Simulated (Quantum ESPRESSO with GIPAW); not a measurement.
# BPO4: how strain moves the 31P line

GIPAW runs (PBEsol, plane-wave PAW from pslibrary 1.0.0 recipes, cutoffs 55 and 330 Ry, one 6×6×6 mesh for all shielding runs; Quantum ESPRESSO with GIPAW, a patched development version; no spin-orbit coupling, no macroscopic shape term) on BPO4, space group I-4 before straining. The cell below is strained along the z axis of the cell given, with the other two held, and the atoms are relaxed in pw.x at each strain, zero included.

```
P O B
1.0
    -2.16600    2.16600    3.32000
     2.16600   -2.16600    3.32000
     2.16600    2.16600   -3.32000
P O B
1 4 1
Cartesian
  0.0000 0.0000 0.0000
  3.2069 0.6289 -0.8441
  1.5371 1.0409 4.1641
  -1.0409 1.5371 2.4759
  0.6289 1.1251 0.8441
  0.0000 2.1660 1.6600
```

The cell is an entry of the Crystallography Open Database; it need not be the form that is stable at ambient conditions.

The bonds are those of P (atom 1; PO4, Q4(4B)). One row is withheld.

```tsv
strain (%)	mean bond (Å)	σ_iso P (ppm)	σ_iso O (ppm)	σ_iso B (ppm)	span P (ppm)
-2	1.5394	300.62	159.55	89.65	18.0
-1.5	1.5397	301.37	159.63	89.70	17.0
-1	1.5400	302.12	159.68	89.76	16.1
0	1.5407	303.50	159.64	89.83	14.4
+0.5	1.5409	?	?	?	?
+1	1.5413	305.13	159.62	89.94	12.8
+2	1.5421	306.59	159.39	90.03	11.4
```

**Task.** Fit σ_iso of P against strain, judge whether a straight line is enough, and predict the withheld row at +0.5 %.

1. With n = 6: Σx = -1.500, Σy = 1819.33, Σx² = 12.2500, Σxy = -437.105.

2. Slope b = (nΣxy − ΣxΣy)/(nΣx² − (Σx)²) = 1.49 ppm per %, intercept a = (Σy − bΣx)/n = 303.59 ppm.

3. Residuals (run less line), in the order of the table: +0.01, +0.01, +0.02, -0.09, +0.04, +0.01 ppm. They show no clear bend at this precision, so the line is kept.

4. At +0.5 % (inside the fitted range) the line gives 304.34 ppm.

5. The run gives:

```tsv
strain (%)	mean bond (Å)	σ_iso P (ppm)	σ_iso O (ppm)	σ_iso B (ppm)	span P (ppm)
+0.5	1.5409	304.39	159.68	89.90	13.5
```

Prediction less run: the line misses by -0.05 ppm. Stretching by 1 % shields P by about 1.5 ppm. The shift moves the opposite way, scaled by the slope of a reference line. Over the table σ of O goes from 159.55 to 159.39 ppm, not steadily. Over the table σ of B goes from 89.65 to 90.03 ppm. Zero strain is the database's lattice with relaxed atoms, not this functional's rest cell, and neither cutoff nor mesh was tested for the slopes. The omitted shape term, common to all sites, changes with strain too. This build of gipaw.x prints that it is not audited and that its numbers are no references by themselves. The relaxations ran on cheaper settings and stop at small residual forces, which adds noise that small residuals can't be told from. pw.x warned of eigenvalues not converged in some cycles of these runs, which then met the threshold.

Wall times in the study that this comes from, which may hold more runs than are used here (PBEsol, BPO4, 6 atoms, k-mesh 6×6×6, cutoff 55 Ry), all on 4 MPI ranks of Arm Neoverse V1, shared host:

| program | run | runs | wall time |
| --- | --- | --- | --- |
| Quantum ESPRESSO's pw.x | SCF | 7 | 52 to 90 s each |
| Quantum ESPRESSO's gipaw.x | NMR shieldings | 7 | 4.5 to 6.7 min each |

Each time is that of one step. Some steps read the files of earlier runs, which need not all be listed here.

[Banner, clock, file and message-heading lines were taken out of the pw.x and gipaw.x logs.]

[Logs are printed without paths, hosts, clocks, repeated set-up lines and the standing remarks that a program may print on its own settings, such as how far it seeks lower states.]

[Hosts, paths, dates, database ids (printed as entryN), source tags and the programs' standing remarks are cut or masked in the printed files.]

[This study's Quantum ESPRESSO runs used a patched development version (8.0dev).]
